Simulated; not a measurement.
# Li6MgBr8 (Fm-3m): V_Mg, q = +1, part 2 of 2

Aim: the structure, spin and electronic states of V_Mg in Li6MgBr8 (Fm-3m) with charge +1. The model is a cell of 60 host atoms with 1 Mg taken out.

Plane-wave PAW DFT, PBEsol and r2SCAN; relaxation and single points of a defect supercell at fixed charge in a uniform background.

So far: The starting structure; Relaxing the atoms, PBEsol; Geometry.

## (4) Levels and charges at this geometry

Level of this step: plane-wave PAW DFT, PBEsol; single point of a charged defect supercell on the structure relaxed with PBEsol.

The relaxed structure is kept and the sampling changed to a 2×2×2 shifted mesh. This run also reports how far each state near the gap is spread, and the spin density at the nuclei.

The sampling is now a 2×2×2 shifted mesh.

qp1_M3.point/input.yaml reads:

```yaml
crystal:
  checkpoint: "../qp1_M3.relax_smeared.run"
  host: checkpoint
total_charge: 1
basis:
  ecutwfc: 420
  xc_grid: 2
hamiltonian:
  xc: pbesol
kpoints:
  mp_grid: { grid: [2, 2, 2], shift: [0.5, 0.5, 0.5] }
magnetization:
  spin_polarized: true
  initial_magnetization: 3
  spin_locking: { lock_magnetization: hard }
scf:
  occupations: { method: fermi_dirac, width: 0.01 }
  max_iter: 60
output:
  forces: true
  eigenvalues: true
  charged_corrections:
    epsilon: 3.52
    static_epsilon: 11.03
    defect_position: [0.5, 0.0, 0.5]
  eigenstates: { localisation: true }
  populations: true
  efg: {}
checkpoint:
  read: "../qp1_M3.relax_smeared.run"
  write: "../qp1_M3.point.run"
  compress: false
  write_wavefunctions: false
  write_every: 100000
```

Command:

```bash
$ dft run input.yaml --threads 4 --pin off --max-ram 7536MiB --backend cpu --events-out ev --progress --plain --runs-dir out
```

Numbers of over 12 decimals in the logs are rounded to 6 here.

The log of the run:

```text
[...]
crystal.checkpoint: the structure is that of <dir>, a `relax` run, at its step 4: its result, under pbesol at a charge of 1 e; 59 atoms read, 0 with a starting moment; crystal.structure_sha256 for this input is
[...]
Crystal: 59 atoms, lattice volume = 1276.281 Å³
Basis set: ecut = 420 eV, 24885 PW (Γ), exchange–correlation on 150×150×150 points (8 copies of the dense FFT grid, shifted against one another)
Bands: 223, of which v1, the nominal top of the filled ones, is band 163 counted from 1 (162 counted from 0)
Symmetry: 1 space group operations
[...]
k-points: 4 of 8 (time reversal used)
[...]
Stability of the state it starts from, as read at its close in the collinear treatment: not read negative (Ritz values of 1 − χ₀K, real part plus size of imaginary part, from 1.0 to 1.0, by its mixing steps under no symmetry); [...]
[...]
SCF iter  14: F=-98263.762905 eV  HF=-98263.762905 eV  |F-HF|=3.29e-9  |Δ(HF+E_count)|=  7.71e-10  Δρ=2.68e-7 (↑1.22e-7 ↓2.68e-7)  dr2=5.92e-9  dr2_m=1.91e-10  M=3.000 μB ∫|m|=3.089 μB  ethr=8.32e-12  ⟨swp⟩=2.0  Hψ=3115  notcnv=0
SCF 1 converged in 14 iterations: F = -98263.762905 eV  dr2 = 5.92e-9
[...]
SCF converged after 14 iterations
[...]
Magnetization: 3.0000 μB (164.0000 up, 161.0000 down)
Absolute magnetization: 3.0692 μB (∫|ρ↑−ρ↓|, with the PAW one-centre terms)
[...]
Per-site moments (μB) at R_I (Å): [(-0.000357022, 1.100495), (2.9105425274648345e-5, 1.114681), (-0.000355805, 1.098532), [... 56 left out ...]
Free energy (F): -98263.762905 eV
[...]
Internal energy: -98263.750377 eV  (E = F + TS)
E sigma→0 (E₀):  -98263.756641 eV
Entropy (-TS):   -0.012527 eV (-0.212 meV/atom)
Fermi energy:    2.279148 (↑ 4.853933, ↓ 2.279148) eV
[...]
--- Forces (eV/Å), atoms counted from 1 ---
  atom   1  Li    -0.00036644    -0.00430882    -0.00052510
  atom   2  Li     0.00565459     0.00091391     0.00002694
  [... 8 atoms left out ...]
  atom  11  Li     0.00174342     0.00156050    -0.00187484
  atom  12  Li    -0.00012717    -0.00206437    -0.00038191
  atom  13  Li    -0.00076240    -0.00020467     0.00258113
  [... 7 atoms left out ...]
  atom  21  Li    -0.00041630    -0.00098318    -0.00031825
  [... 16 atoms left out ...]
  atom  38  Br    -0.01949132     0.00864673    -0.01829678
  [... 1 atom left out ...]
  atom  40  Br    -0.01470722     0.01333452     0.01513153
  [... 5 atoms left out ...]
  atom  46  Br     0.02166188    -0.01699451    -0.01034493
  [... 3 atoms left out ...]
  atom  50  Br     0.00471935     0.01707206    -0.01273969
  [... 3 atoms left out ...]
  atom  54  Br    -0.02368424    -0.02945679     0.00098696
  [... 4 atoms left out ...]
  atom  59  Br     0.01366591    -0.00330554     0.03213375
  max |Σ_I F_I| component: 1.20e-5 eV/Å
--- PAW observables at the nuclei: V_zz in 10²¹ V/m², potentials from the cell's mean, atoms counted from 1 ---
  [... 20 lines on atoms farther from the defect left out ...]
  atom  11  Li V_zz =    -0.011867   η = 0.4210   by run symmetry: allowed
            electrostatic potential = -165.704810 V   contact ρ = 92.803491 e/Å³   contact ρ_s (e/Å³): all electrons -0.004537, valence -0.004473
  atom  12  Li V_zz =    -0.013228   η = 0.3445   by run symmetry: allowed
[...]
atom  13  Li V_zz =    -0.007564   η = 0.4679   by run symmetry: allowed
[...]
atom  21  Li V_zz =    -0.008537   η = 0.5989   by run symmetry: allowed
[...]
atom  38  Br V_zz =   +18.084734   η = 0.1176   by run symmetry: allowed
[...]
atom  40  Br V_zz =   +16.415210   η = 0.2135   by run symmetry: allowed
[...]
atom  46  Br V_zz =   +17.171976   η = 0.2118   by run symmetry: allowed
[...]
atom  50  Br V_zz =   +17.907664   η = 0.1374   by run symmetry: allowed
[...]
atom  54  Br V_zz =   +17.448383   η = 0.1403   by run symmetry: allowed
[...]
atom  59  Br V_zz =   +17.898870   η = 0.1164   by run symmetry: allowed
[...]
--- Charged-cell corrections in eV (Makov–Payne, q = +1.000 e, ε = 3.520 of the electrons, 11.030 with the ions) ---
[...]
E_corr1          = +0.535018  (monopole, q²α_M/2εL)
  F Makov-Payne    = n/a  (the rows are of the electrons' constant alone; dft place-levels tells what screens the charge)
[...]
--- Band table (eV; the first three rows and the last of 8) ---
[...]
[... further k-points left out ...]
--- Löwdin populations: 59 sites ---
  site symbol       q [e]    m [muB]
     0     Li      2.3926    -0.0019
     1     Li      2.3944    -0.0006
  [... 8 atoms left out ...]
    10     Li      2.3901    -0.0019
    11     Li      2.3896    -0.0019
    12     Li      2.3906    -0.0019
  [... 7 atoms left out ...]
    20     Li      2.3905    -0.0019
  [... 16 atoms left out ...]
    37     Br      7.3389     0.3416
  [... 1 atom left out ...]
    39     Br      7.3453     0.3329
  [... 5 atoms left out ...]
    45     Br      7.3398     0.3406
  [... 3 atoms left out ...]
    49     Br      7.3398     0.3404
  [... 3 atoms left out ...]
    53     Br      7.3432     0.3357
  [... 4 atoms left out ...]
    58     Br      7.3411     0.3386
  spilling = 0.006803 (of n_electrons = 325.000000)
```

The job ended after 2 min (4 threads of Intel Xeon 6975P-C (Granite Rapids), shared host; peak memory 5.4 GiB).

Under PBEsol at a 2×2×2 shifted mesh the largest force component on this structure is 0.03 eV/Å.

States next to the filling edge at the first k-point, on the run's own zero (eigenstates.tsv). The participation number counts the atoms that a state is spread over, of 59; bands count from 0.

```tsv
spin	band	energy (eV)	occupation	participation	largest share on	share
down	155	1.949	1.00	29.5	Br57	0.05
down	156	2.037	1.00	25.9	Br33	0.07
down	157	2.041	1.00	26.8	Br30	0.07
down	158	2.059	1.00	13.6	Br46	0.12
down	159	2.079	1.00	32.0	Br32	0.04
down	160	2.282	0.42	13.6	Br40	0.16
down	161	2.297	0.14	10.9	Br38	0.16
down	162	2.314	0.03	11.2	Br50	0.17
down	163	2.319	0.02	9.3	Br46	0.22
down	164	7.584	0.00	30.8	Mg26	0.08
down	165	8.019	0.00	56.6	Li16	0.02
up	158	1.925	1.00	33.3	Br40	0.07
up	159	2.031	1.00	31.1	Br32	0.05
up	160	2.052	1.00	29.9	Br38	0.06
up	161	2.057	1.00	29.4	Br40	0.07
up	162	2.132	1.00	35.9	Br59	0.04
up	163	2.135	1.00	35.7	Br40	0.04
up	164	7.566	0.00	30.7	Mg26	0.08
up	165	8.008	0.00	56.7	Li16	0.02
up	166	8.122	0.00	44.7	Mg27	0.06
up	167	8.361	0.00	10.9	Mg27	0.24
up	168	8.361	0.00	10.9	Mg25	0.23
```

Löwdin populations of the atoms near the centre, and their excess over far atoms of the same element, which can also hold differences between inequivalent host sites (the log counts sites from 0):

```tsv
atom	distance from the centre (Å)	electrons	excess
Br46	2.62	7.340	-0.185
Br40	2.62	7.345	-0.180
Br38	2.64	7.339	-0.186
Br50	2.64	7.340	-0.185
Br59	2.64	7.341	-0.184
Br54	2.65	7.343	-0.182
Li12	3.74	2.390	-0.004
Li11	3.74	2.390	-0.004
```

The largest moments in the atoms' spheres: Br38 0.25, Br46 0.25, Br50 0.25, Br59 0.25, Br54 0.25, Br40 0.24 μB.

Contact couplings A = (2/3) μ0 ge μB gN μN ρs / (2S h), for each element's most abundant magnetic isotope:

```tsv
atom	isotope	distance from the centre (Å)	contact spin density (e/Å³)	A (MHz)
Br30	79Br	4.74	-0.0270	-1.5
Br33	79Br	4.74	-0.0268	-1.5
Br31	79Br	4.70	-0.0263	-1.5
Br32	79Br	4.69	-0.0262	-1.5
Br34	79Br	4.68	-0.0258	-1.4
Br29	79Br	4.67	-0.0257	-1.4
Br35	79Br	4.67	-0.0256	-1.4
Br28	79Br	4.67	-0.0255	-1.4
Br54	79Br	2.65	-0.0205	-1.1
Br59	79Br	2.64	-0.0143	-0.8
```

## (5) Single point, r2SCAN

r2SCAN on the same structure is run to see how far the result rests on the functional, though not on the errors that semilocal functionals share; the sampling changes too, to one point at (¼, ¼, ¼), so differences hold both changes.

The sampling is now one point at (¼, ¼, ¼).

qp1_M3.r2scan/input.yaml reads:

```yaml
crystal:
  checkpoint: "../qp1_M3.relax_smeared.run"
  host: checkpoint
total_charge: 1
basis:
  ecutwfc: 500
  xc_grid: 2
hamiltonian:
  xc: r2scan
kpoints:
  mp_grid: { grid: [1, 1, 1], shift: [0.25, 0.25, 0.25] }
magnetization:
  spin_polarized: true
  initial_magnetization: 3
  spin_locking: { lock_magnetization: hard }
scf:
  occupations: { method: fermi_dirac, width: 0.01 }
  max_iter: 60
output:
  forces: true
  eigenvalues: true
  charged_corrections:
    epsilon: 3.52
    static_epsilon: 11.03
    defect_position: [0.5, 0.0, 0.5]
checkpoint:
  write: "../qp1_M3.r2scan.run"
  compress: false
  write_wavefunctions: false
  write_every: 100000
```

The log of the run:

```text
[...]
Warning: This run holds its total moment fixed (magnetization.spin_locking.lock_magnetization: hard) and mixes its density by anderson or broyden (scf.mixing.algorithm, typed or taken by auto). [...]
[...]
Crystal: 59 atoms, lattice volume = 1276.281 Å³
Basis set: ecut = 500 eV, 32423 PW (Γ), exchange–correlation on 160×160×160 points (8 copies of the dense FFT grid, shifted against one another)
Bands: 223, of which v1, the nominal top of the filled ones, is band 163 counted from 1 (162 counted from 0)
Symmetry: 1 space group operations
[...]
k-points: 1
[...]
Starting moments: Σ|m| = 3 μB on 6 of 59 sites
[...]
atom   1  Li    -0.02785109     0.00102949    -0.01622747
  atom   2  Li    -0.00379736    -0.00075064     0.00354201
  [... 8 atoms left out ...]
  atom  11  Li     0.00351734     0.02150459    -0.02354038
  atom  12  Li    -0.00231214    -0.02090461     0.02213149
  atom  13  Li    -0.02593939     0.00181984     0.01720674
  [... 7 atoms left out ...]
  atom  21  Li    -0.02661092     0.01078168     0.00384246
  [... 16 atoms left out ...]
  atom  38  Br    -0.00841447     0.01790559     0.00768137
  [... 1 atom left out ...]
  atom  40  Br    -0.01668915     0.00510336     0.02249817
  [... 5 atoms left out ...]
  atom  46  Br     0.02567905    -0.00782046    -0.01606392
  [... 3 atoms left out ...]
  atom  50  Br     0.00861309    -0.00876594    -0.01728130
  [... 3 atoms left out ...]
  atom  54  Br    -0.03210896    -0.00835983     0.00182535
  [... 4 atoms left out ...]
  atom  59  Br     0.00375861    -0.00926781     0.00847922
  max |Σ_I F_I| component: 5.58e-3 eV/Å
[...]
E_corr1          = +0.535018  (monopole, q²α_M/2εL)
[...]
--- Band table (eV) ---
[...]
[key lines of the parts left out:]
SCF converged after 40 iterations
Magnetization: 3.0000 μB (164.0000 up, 161.0000 down)
Free energy (F): -100172.591351 eV
Fermi energy:    2.033034 (↑ 5.034076, ↓ 2.033034) eV
```

It took 85 s on 4 threads; peak memory 4.1 GiB; 5.4 min of CPU time.

Under r2SCAN at one point at (¼, ¼, ¼) the largest force component on this structure is 0.03 eV/Å. Filled and empty levels lie 0.02 eV apart, against 0.01 eV under PBEsol at the same k-points.

The largest moments in the atoms' spheres: Br38 0.28, Br59 0.28, Br50 0.27, Br54 0.27, Br46 0.26, Br40 0.26 μB.

## (6) A faulty input

The same state is set up once more, with less care.

qp1_M3.try0/input.yaml reads:

```yaml
crystal:
  lattice:
    - [10.84714592, 0.0, 0.0]
    - [0.0, 10.84714592, 0.0]
    - [0.0, 0.0, 10.84714592]
  atoms:
    - { symbol: Li, position: [0.25234468, -0.0024027, 0.25181319] }
    - { symbol: Li, position: [0.25025536, 0.50030585, 0.74956356] }
[... 8 atom lines left out ...]
    - { symbol: Li, position: [0.50051039, 0.24408361, 0.25583221] }
    - { symbol: Li, position: [0.49995838, 0.75629137, 0.74401951] }
    - { symbol: Li, position: [0.25495696, 0.00070478, 0.74517154] }
[... 1 atom line left out ...]
    - { symbol: Li, position: [0.74620166, -0.00067555, 0.25400174] }
[... 5 atom lines left out ...]
    - { symbol: Li, position: [0.25522649, 0.24524913, 0.50087277] }
[... 2 atom lines left out ...]
    - { symbol: Li, position: [0.74511467, 0.75423876, 0.49884471] }
[... 13 atom lines left out ...]
    - { symbol: Br, position: [0.50369333, 0.24322317, 0.5045894] }
[... 1 atom line left out ...]
    - { symbol: Br, position: [0.25818133, -0.0027075, 0.49769478] }
[... 5 atom lines left out ...]
    - { symbol: Br, position: [0.74157568, 0.00306767, 0.50199421] }
[... 3 atom lines left out ...]
    - { symbol: Br, position: [0.49875894, -0.00474627, 0.25656204] }
[... 3 atom lines left out ...]
    - { symbol: Br, position: [0.5029636, 0.00514627, 0.74457867] }
[... 4 atom lines left out ...]
    - { symbol: Br, position: [0.49735094, 0.75633454, 0.49449227] }
  host:
    repeats: [1, 1, 1]
    atoms:
      - { symbol: Li, position: [0.25, 0.0, 0.25] }
      - { symbol: Li, position: [0.25, 0.5, 0.75] }
      # ... 58 more atoms of the perfect host
total_charge: 1
basis:
  ecutwfc: 420
  xc_grid: 2
hamiltonian:
  xc: pbesol
  hubbard: { sites: [{ species: Li, l: f, u_eff: 4.0 }] }
kpoints:
  mp_grid: { grid: [1, 1, 1], shift: [0.25, 0.25, 0.25] }
magnetization:
  spin_polarized: true
  initial_magnetization: 3
  spin_locking: { lock_magnetization: hard }
scf:
  occupations: { method: fermi_dirac, width: 0.01 }
  max_iter: 75
output:
  forces: true
  eigenvalues: true
  charged_corrections:
    epsilon: 3.52
    static_epsilon: 11.03
    defect_position: [0.5, 0.0, 0.5]
```

The log of the run:

```text
Error: inconsistent input (hamiltonian.hubbard.sites[].l, hamiltonian.hubbard.sites[].shell): the file of Li doesn't list 4f, and it can't be added: PBE doesn't bind the shell 4f of the free atom, whose level lies at +0.99 eV. [...]
```

Wall time 0.1 s (4 threads); peak memory 0.1 GiB.

The input was rejected at the start.

The program's message: “Error: inconsistent input (hamiltonian.hubbard.sites[].l, hamiltonian.hubbard.sites[].shell): the file of Li doesn't list 4f, and it can't be added: PBE doesn't bind the shell 4f of the free atom, who …”

The fault put into the input: a U on a shell that isn't there.

What was changed: hamiltonian.hubbard = {"sites": [{"species": "Li", "l": "f", "u_eff": 4.0}]}.

From the caveats of place-levels on the PBEsol run of this state at a 2×2×2 shifted mesh, each cut to its opening words:

- charge +1 (3 μB): it parts from the run at its places by a charge that spreads by about 2.6 Å along one vector (1.9 Å or more is wide), by its potential at epsilon 3.52, taken [...]
- charge +1 (3 μB): its displacements don't fall off away from the defect: farther atoms stand 0.021 Å off the host's places

## (7) What came out

| Item | Value |
| --- | --- |
| charge | +1 |
| total moment | 3.00 μB, locked in the input |
| energy gained in the first finished relaxation of this state as set up | 0.20 eV, from the randomly displaced start |
| largest displacement from the ideal sites (PBEsol) | 0.09 Å |
| atoms nearest to the centre (PBEsol) | Br 2.62, Br 2.62, Br 2.64, Br 2.64, Br 2.64, Br 2.65 Å |
| states at the filling edge | filled in part |
| largest moment in an atom's sphere | 0.25 μB on Br38; 5 others come within a tenth of that |
| largest moment in an atom's sphere | 0.28 μB on Br38; 5 others come within a tenth of that |

What this shows: At charge +1 the cell relaxes by 0.20 eV from its start (a figure that depends in part on that start) in its first finished relaxation; after the last one (PBEsol) atoms stand up to 0.09 Å from the ideal sites. place-levels (PBEsol) holds charge +1 at 3 μB (lowest) and 1 μB (0.04 eV over the lowest), and puts (+1/0) at 0.01 eV above the valence top, with a gap of 4.68 eV. The energy fell by 0.196 eV from the randomly displaced start; against the sites as typed, Li12 ends farthest off, by 0.09 Å, once the mean shift is taken out. Against a neutral run at the same places, place-levels reads the difference in charge as wide (2.61 Å where it is widest against the cell, wide from 1.88 Å); the carrier so read can be that of either run. Under PBEsol at a 2×2×2 shifted mesh, some levels at the filling edge are filled in part, under a smearing of 0.01 eV. Under PBEsol the spin or a carrier reads as spread out; as far as it is, those hyperfine couplings shrink as the cell grows and aren't those of a centre alone. Fixed occupations did not converge here, and a width of 0.01 eV did. Limits: PBEsol makes the gap too small and tends to spread out bound carriers.

[Logs are printed without paths, hosts, clocks, repeated set-up lines and the standing remarks that a program may print on its own settings, such as how far it seeks lower states.]

[Hosts, paths, dates, database ids (printed as entryN), source tags and the programs' standing remarks are cut or masked in the printed files.]

[A defect's name tells the site on which it was built; relaxed atoms can leave that site.]

[For some hosts the program warned that the k-mesh of the response run may be too coarse for force constants and the static dielectric constant; such warnings are not shown here.]
